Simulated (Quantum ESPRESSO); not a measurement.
# InAs: band edges against volume

How do the gap and the masses of InAs follow its volume? The cell was relaxed beforehand at this level; its volume lies 7.5 % over that of the starting entry.

Program: Quantum ESPRESSO 7.5. Level of theory: DFT PBE, scalar-relativistic, plane waves, PseudoDojo norm-conserving pseudopotentials, table sr-pbe-0.4.1-standard. Results are calculated unless marked as measured.

The database entry behind the starting cell differs from later determinations by our own check (about 0.4 % short), so it need not match the best structure at ambient conditions.

**1. The starting structure**

Symmetry: F-43m, No. 216, cubic system. The conventional cell has a = 6.184 Å, b = 6.184 Å, c = 6.184 Å, α = 90.00°, β = 90.00°, γ = 90.00°. In has 4 As at 2.68 Å nearest. Nearest to As lie 4 In at 2.68 Å. Farther neighbours are not listed.

**2. Ground state**

The ground state of the cell from which the strained cells are made.

The input, scf.in:

```
&control
   calculation = 'scf'
   prefix = 'x'
   outdir = './tmp'
   pseudo_dir = './pseudo'
   tprnfor = .true.
   tstress = .true.
/
&system
   ibrav = 0
   nat = 2
   ntyp = 2
   ecutwfc = 84.0
   occupations = 'smearing'
   smearing = 'mv'
   degauss = 0.02
/
&electrons
   conv_thr = 1.0d-12
   mixing_beta = 0.7
   electron_maxstep = 100
/
ATOMIC_SPECIES
 In    114.8180  In.upf
 As     74.9216  As.upf
CELL_PARAMETERS angstrom
     0.000000000    3.091950126    3.091950126
     3.091950126    0.000000000    3.091950126
     3.091950126    3.091950126    0.000000000
ATOMIC_POSITIONS crystal
 In     0.000000000   0.000000000   0.000000000
 As     0.750000000   0.750000000   0.750000000
K_POINTS automatic
 8 8 8 0 0 0
```

On the command line:

```
OMP_NUM_THREADS=1 mpirun -n 4 pw.x -nk 4 -in scf.in > scf.out
```

Output:

```text
Program PWSCF v.7.5

     This program is part of the open-source Quantum ESPRESSO suite
     for quantum simulation of materials; please cite
         "P. Giannozzi et al., J. Phys.:Condens. Matter 21 395502 (2009);
         "P. Giannozzi et al., J. Phys.:Condens. Matter 29 465901 (2017);
         "P. Giannozzi et al., J. Chem. Phys. 152 154105 (2020);
     in publications or presentations arising from this work. More details at

[...]
Computing stress (Cartesian axis) and pressure

          total   stress  (Ry/bohr**3)                   (kbar)     P=        0.98
   0.00000667   0.00000000   0.00000000            0.98        0.00        0.00
   0.00000000   0.00000667   0.00000000            0.00        0.98        0.00
   0.00000000   0.00000000   0.00000667            0.00        0.00        0.98

     Writing all to output data dir ./tmp/x.save/ :
     XML data file, charge density, pseudopotentials, collected wavefunctions

   JOB DONE.
[key lines of the parts left out:]
!    total energy              =    -345.07375438 Ry
the Fermi energy is     7.2391 ev
convergence has been achieved in  12 iterations
```

Elapsed: 20 s, on 4 MPI ranks of Arm Neoverse V1, shared host; peak memory 0.1 GiB; 80 s of CPU time.

This step gave:

| Quantity | Value |
| --- | --- |
| free energy | -4694.9676 eV |
| energy per atom | -2347.4838 eV |
| volume per atom | 29.56 Å³ |
| pressure | 0.09800 GPa |
| gap on the ground-state mesh | 0 eV |

The run ends at a pressure of 0.10 GPa.

**3. Cell, V/V0 = 1**

The unstrained member of the series.

Edit scf.in of step 2 so:

```diff
@@ -14,7 +14,7 @@
    occupations = 'smearing'
-   smearing = 'mv'
-   degauss = 0.02
+   smearing = 'gaussian'
+   degauss = 0.001
 /
 &electrons
-   conv_thr = 1.0d-12
+   conv_thr = 1.0d-10
    mixing_beta = 0.7
```

Output:

```text
[banner, memory and clock lines left out]
Program PWSCF v.7.5

     Message from routine setup:
     using ibrav=0 with symmetry is DISCOURAGED, use correct ibrav instead

     G-vector sticks info

     bravais-lattice index     =            0
     lattice parameter (alat)  =       8.2632  a.u.
     unit-cell volume          =     398.9551 (a.u.)^3
     number of atoms/cell      =            2
     number of atomic types    =            2
[...]
Total force =     0.000000     Total SCF correction =     0.000000

     Computing stress (Cartesian axis) and pressure

          total   stress  (Ry/bohr**3)                   (kbar)     P=        1.10
   0.00000747   0.00000000   0.00000000            1.10        0.00        0.00
   0.00000000   0.00000747   0.00000000            0.00        1.10        0.00
   0.00000000   0.00000000   0.00000747            0.00        0.00        1.10

     XML data file, charge density, pseudopotentials, collected wavefunctions
[key lines of the parts left out:]
!    total energy              =    -345.07395034 Ry
the Fermi energy is     7.2182 ev
convergence has been achieved in   9 iterations
```

Elapsed: 16 s, on 4 MPI ranks; peak memory 0.1 GiB; 64 s of CPU time.

The pressure is 0.11 GPa.

The run ends at a pressure of 0.11 GPa.

**4. Cell, V/V0 = 0.98**

The volume is imposed; shape and ions relax where symmetry leaves them free.

The cell differs from the one that the last finished run ended in (a 4.373 → 4.343 Å, b 4.373 → 4.343 Å, c 4.373 → 4.343 Å).

Edit scf.in of step 3 so:

```diff
@@ -26,5 +26,5 @@
 CELL_PARAMETERS angstrom
-     0.000000000    3.091950126    3.091950126
-     3.091950126    0.000000000    3.091950126
-     3.091950126    3.091950126    0.000000000
+     0.000000000    3.071198158    3.071198158
+     3.071198158    0.000000000    3.071198158
+     3.071198158    3.071198158    0.000000000
 ATOMIC_POSITIONS crystal
```

Output:

```text
[banner, memory and clock lines left out]
Program PWSCF v.7.5

     Message from routine setup:
     using ibrav=0 with symmetry is DISCOURAGED, use correct ibrav instead

     G-vector sticks info

     bravais-lattice index     =            0
     lattice parameter (alat)  =       8.2077  a.u.
     unit-cell volume          =     390.9760 (a.u.)^3
     number of atoms/cell      =            2
     number of atomic types    =            2
[...]
Total force =     0.000000     Total SCF correction =     0.000000

     Computing stress (Cartesian axis) and pressure

          total   stress  (Ry/bohr**3)                   (kbar)     P=       11.53
   0.00007837  -0.00000000  -0.00000000           11.53       -0.00       -0.00
   0.00000000   0.00007837  -0.00000000            0.00       11.53       -0.00
  -0.00000000  -0.00000000   0.00007837           -0.00       -0.00       11.53

     XML data file, charge density, pseudopotentials, collected wavefunctions
[key lines of the parts left out:]
!    total energy              =    -345.07361032 Ry
the Fermi energy is     7.4770 ev
convergence has been achieved in   9 iterations
```

It took 14 s on 4 MPI ranks; peak memory 0.17 GiB.

The pressure is 1.15 GPa.

The run ends at a pressure of 1.15 GPa.

**5. Cell, V/V0 = 1.02**

The cell differs from the one that the last finished run ended in (a 4.343 → 4.402 Å, b 4.343 → 4.402 Å, c 4.343 → 4.402 Å).

Edit scf.in of step 4 so:

```diff
@@ -26,5 +26,5 @@
 CELL_PARAMETERS angstrom
-     0.000000000    3.071198158    3.071198158
-     3.071198158    0.000000000    3.071198158
-     3.071198158    3.071198158    0.000000000
+     0.000000000    3.112427214    3.112427214
+     3.112427214    0.000000000    3.112427214
+     3.112427214    3.112427214    0.000000000
 ATOMIC_POSITIONS crystal
```

Output:

```text
[banner, memory and clock lines left out]
Program PWSCF v.7.5

     Message from routine setup:
     using ibrav=0 with symmetry is DISCOURAGED, use correct ibrav instead

     G-vector sticks info

     bravais-lattice index     =            0
     lattice parameter (alat)  =       8.3179  a.u.
     unit-cell volume          =     406.9342 (a.u.)^3
     number of atoms/cell      =            2
     number of atomic types    =            2
[...]
Total force =     0.000000     Total SCF correction =     0.000000

     Computing stress (Cartesian axis) and pressure

          total   stress  (Ry/bohr**3)                   (kbar)     P=       -8.19
  -0.00005565   0.00000000   0.00000000           -8.19        0.00        0.00
   0.00000000  -0.00005565   0.00000000            0.00       -8.19        0.00
   0.00000000   0.00000000  -0.00005565            0.00        0.00       -8.19

     XML data file, charge density, pseudopotentials, collected wavefunctions
[key lines of the parts left out:]
!    total energy              =    -345.07375622 Ry
the Fermi energy is     6.9703 ev
convergence has been achieved in   9 iterations
```

It took 18 s on 4 MPI ranks; peak memory 0.17 GiB.

The pressure is -0.82 GPa.

The run ends at a pressure of -0.82 GPa.

**6. Cell, V/V0 = 0.96**

The cell differs from the one that the last finished run ended in (a 4.402 → 4.314 Å, b 4.402 → 4.314 Å, c 4.402 → 4.314 Å).

Edit scf.in of step 5 so:

```diff
@@ -26,5 +26,5 @@
 CELL_PARAMETERS angstrom
-     0.000000000    3.112427214    3.112427214
-     3.112427214    0.000000000    3.112427214
-     3.112427214    3.112427214    0.000000000
+     0.000000000    3.050161894    3.050161894
+     3.050161894    0.000000000    3.050161894
+     3.050161894    3.050161894    0.000000000
 ATOMIC_POSITIONS crystal
```

Output:

```text
[banner, memory and clock lines left out]
Program PWSCF v.7.5

     Message from routine setup:
     using ibrav=0 with symmetry is DISCOURAGED, use correct ibrav instead

     G-vector sticks info

     bravais-lattice index     =            0
     lattice parameter (alat)  =       8.1515  a.u.
     unit-cell volume          =     382.9969 (a.u.)^3
     number of atoms/cell      =            2
     number of atomic types    =            2
[...]
Total force =     0.000000     Total SCF correction =     0.000000

     Computing stress (Cartesian axis) and pressure

          total   stress  (Ry/bohr**3)                   (kbar)     P=       23.24
   0.00015797  -0.00000000  -0.00000000           23.24       -0.00       -0.00
  -0.00000000   0.00015797  -0.00000000           -0.00       23.24       -0.00
  -0.00000000  -0.00000000   0.00015797           -0.00       -0.00       23.24

     XML data file, charge density, pseudopotentials, collected wavefunctions
[key lines of the parts left out:]
!    total energy              =    -345.07267032 Ry
the Fermi energy is     7.7473 ev
convergence has been achieved in   9 iterations
```

Elapsed: 14 s, on 4 MPI ranks; peak memory 0.17 GiB.

The pressure is 2.32 GPa.

The run ends at a pressure of 2.32 GPa.

**7. Cell, V/V0 = 1.04**

The cell differs from the one that the last finished run ended in (a 4.314 → 4.430 Å, b 4.314 → 4.430 Å, c 4.314 → 4.430 Å).

Edit scf.in of step 6 so:

```diff
@@ -26,5 +26,5 @@
 CELL_PARAMETERS angstrom
-     0.000000000    3.050161894    3.050161894
-     3.050161894    0.000000000    3.050161894
-     3.050161894    3.050161894    0.000000000
+     0.000000000    3.132638346    3.132638346
+     3.132638346    0.000000000    3.132638346
+     3.132638346    3.132638346    0.000000000
 ATOMIC_POSITIONS crystal
```

Output:

```text
[banner, memory and clock lines left out]
Program PWSCF v.7.5

     Message from routine setup:
     using ibrav=0 with symmetry is DISCOURAGED, use correct ibrav instead

     G-vector sticks info

     bravais-lattice index     =            0
     lattice parameter (alat)  =       8.3719  a.u.
     unit-cell volume          =     414.9133 (a.u.)^3
     number of atoms/cell      =            2
     number of atomic types    =            2
[...]
Total force =     0.000000     Total SCF correction =     0.000000

     Computing stress (Cartesian axis) and pressure

          total   stress  (Ry/bohr**3)                   (kbar)     P=      -16.45
  -0.00011181   0.00000000   0.00000000          -16.45        0.00        0.00
   0.00000000  -0.00011181   0.00000000            0.00      -16.45        0.00
   0.00000000   0.00000000  -0.00011181            0.00        0.00      -16.45

     XML data file, charge density, pseudopotentials, collected wavefunctions
[key lines of the parts left out:]
!    total energy              =    -345.07308666 Ry
the Fermi energy is     6.7325 ev
convergence has been achieved in   9 iterations
```

Elapsed: 17 s, on 4 MPI ranks; peak memory 0.17 GiB.

The pressure is -1.65 GPa.

The run ends at a pressure of -1.65 GPa.

**8. Cell, V/V0 = 0.94**

The cell differs from the one that the last finished run ended in (a 4.430 → 4.283 Å, b 4.430 → 4.283 Å, c 4.430 → 4.283 Å).

Edit scf.in of step 7 so:

```diff
@@ -26,5 +26,5 @@
 CELL_PARAMETERS angstrom
-     0.000000000    3.132638346    3.132638346
-     3.132638346    0.000000000    3.132638346
-     3.132638346    3.132638346    0.000000000
+     0.000000000    3.028831392    3.028831392
+     3.028831392    0.000000000    3.028831392
+     3.028831392    3.028831392    0.000000000
 ATOMIC_POSITIONS crystal
```

Output:

```text
[banner, memory and clock lines left out]
Program PWSCF v.7.5

     Message from routine setup:
     using ibrav=0 with symmetry is DISCOURAGED, use correct ibrav instead

     G-vector sticks info

     bravais-lattice index     =            0
     lattice parameter (alat)  =       8.0945  a.u.
     unit-cell volume          =     375.0178 (a.u.)^3
     number of atoms/cell      =            2
     number of atomic types    =            2
[...]
Total force =     0.000000     Total SCF correction =     0.000000

     Computing stress (Cartesian axis) and pressure

          total   stress  (Ry/bohr**3)                   (kbar)     P=       36.38
   0.00024733   0.00000000   0.00000000           36.38        0.00        0.00
   0.00000000   0.00024733   0.00000000            0.00       36.38        0.00
   0.00000000   0.00000000   0.00024733            0.00        0.00       36.38

     XML data file, charge density, pseudopotentials, collected wavefunctions
[key lines of the parts left out:]
!    total energy              =    -345.07105692 Ry
the Fermi energy is     8.0299 ev
convergence has been achieved in   9 iterations
```

Wall time 14 s (4 MPI ranks); peak memory 0.17 GiB.

The pressure is 3.64 GPa.

The run ends at a pressure of 3.64 GPa.

**9. Cell, V/V0 = 1.06**

The cell differs from the one that the last finished run ended in (a 4.283 → 4.458 Å, b 4.283 → 4.458 Å, c 4.283 → 4.458 Å).

Edit scf.in of step 8 so:

```diff
@@ -26,5 +26,5 @@
 CELL_PARAMETERS angstrom
-     0.000000000    3.028831392    3.028831392
-     3.028831392    0.000000000    3.028831392
-     3.028831392    3.028831392    0.000000000
+     0.000000000    3.152591995    3.152591995
+     3.152591995    0.000000000    3.152591995
+     3.152591995    3.152591995    0.000000000
 ATOMIC_POSITIONS crystal
```

Output:

```text
[banner, memory and clock lines left out]
Program PWSCF v.7.5

     Message from routine setup:
     using ibrav=0 with symmetry is DISCOURAGED, use correct ibrav instead

     G-vector sticks info

     bravais-lattice index     =            0
     lattice parameter (alat)  =       8.4252  a.u.
     unit-cell volume          =     422.8924 (a.u.)^3
     number of atoms/cell      =            2
     number of atomic types    =            2
[...]
Total force =     0.000000     Total SCF correction =     0.000000

     Computing stress (Cartesian axis) and pressure

          total   stress  (Ry/bohr**3)                   (kbar)     P=      -23.80
  -0.00016178   0.00000000  -0.00000000          -23.80        0.00       -0.00
   0.00000000  -0.00016178   0.00000000            0.00      -23.80        0.00
  -0.00000000   0.00000000  -0.00016178           -0.00        0.00      -23.80

     XML data file, charge density, pseudopotentials, collected wavefunctions
[key lines of the parts left out:]
!    total energy              =    -345.07199407 Ry
the Fermi energy is     6.5043 ev
convergence has been achieved in   9 iterations
```

It took 17 s on 4 MPI ranks; peak memory 0.17 GiB.

The pressure is -2.38 GPa.

The run ends at a pressure of -2.38 GPa.

**10. Cell, V/V0 = 0.91**

The cell differs from the one that the last finished run ended in (a 4.458 → 4.237 Å, b 4.458 → 4.237 Å, c 4.458 → 4.237 Å).

Edit scf.in of step 9 so:

```diff
@@ -26,5 +26,5 @@
 CELL_PARAMETERS angstrom
-     0.000000000    3.152591995    3.152591995
-     3.152591995    0.000000000    3.152591995
-     3.152591995    3.152591995    0.000000000
+     0.000000000    2.996260788    2.996260788
+     2.996260788    0.000000000    2.996260788
+     2.996260788    2.996260788    0.000000000
 ATOMIC_POSITIONS crystal
```

Output:

```text
[banner, memory and clock lines left out]
Program PWSCF v.7.5

     Message from routine setup:
     using ibrav=0 with symmetry is DISCOURAGED, use correct ibrav instead

     G-vector sticks info

     bravais-lattice index     =            0
     lattice parameter (alat)  =       8.0074  a.u.
     unit-cell volume          =     363.0492 (a.u.)^3
     number of atoms/cell      =            2
     number of atomic types    =            2
[...]
Total force =     0.000000     Total SCF correction =     0.000000

     Computing stress (Cartesian axis) and pressure

          total   stress  (Ry/bohr**3)                   (kbar)     P=       59.19
   0.00040239   0.00000000  -0.00000000           59.19        0.00       -0.00
   0.00000000   0.00040239   0.00000000            0.00       59.19        0.00
  -0.00000000   0.00000000   0.00040239           -0.00        0.00       59.19

     XML data file, charge density, pseudopotentials, collected wavefunctions
[key lines of the parts left out:]
!    total energy              =    -345.06719025 Ry
the Fermi energy is     8.4788 ev
convergence has been achieved in   9 iterations
```

It took 14 s on 4 MPI ranks; peak memory 0.18 GiB; 54 s of CPU time.

The pressure is 5.92 GPa.

The run ends at a pressure of 5.92 GPa.

(Continued in part 2 of 2.)

[Launcher and loader lines and one remark on files are left out of these logs.]

[Logs are printed without paths, hosts, clocks, repeated set-up lines and the standing remarks that a program may print on its own settings, such as how far it seeks lower states.]

[Hosts, paths, dates, database ids (printed as entryN), source tags and the programs' standing remarks are cut or masked in the printed files.]
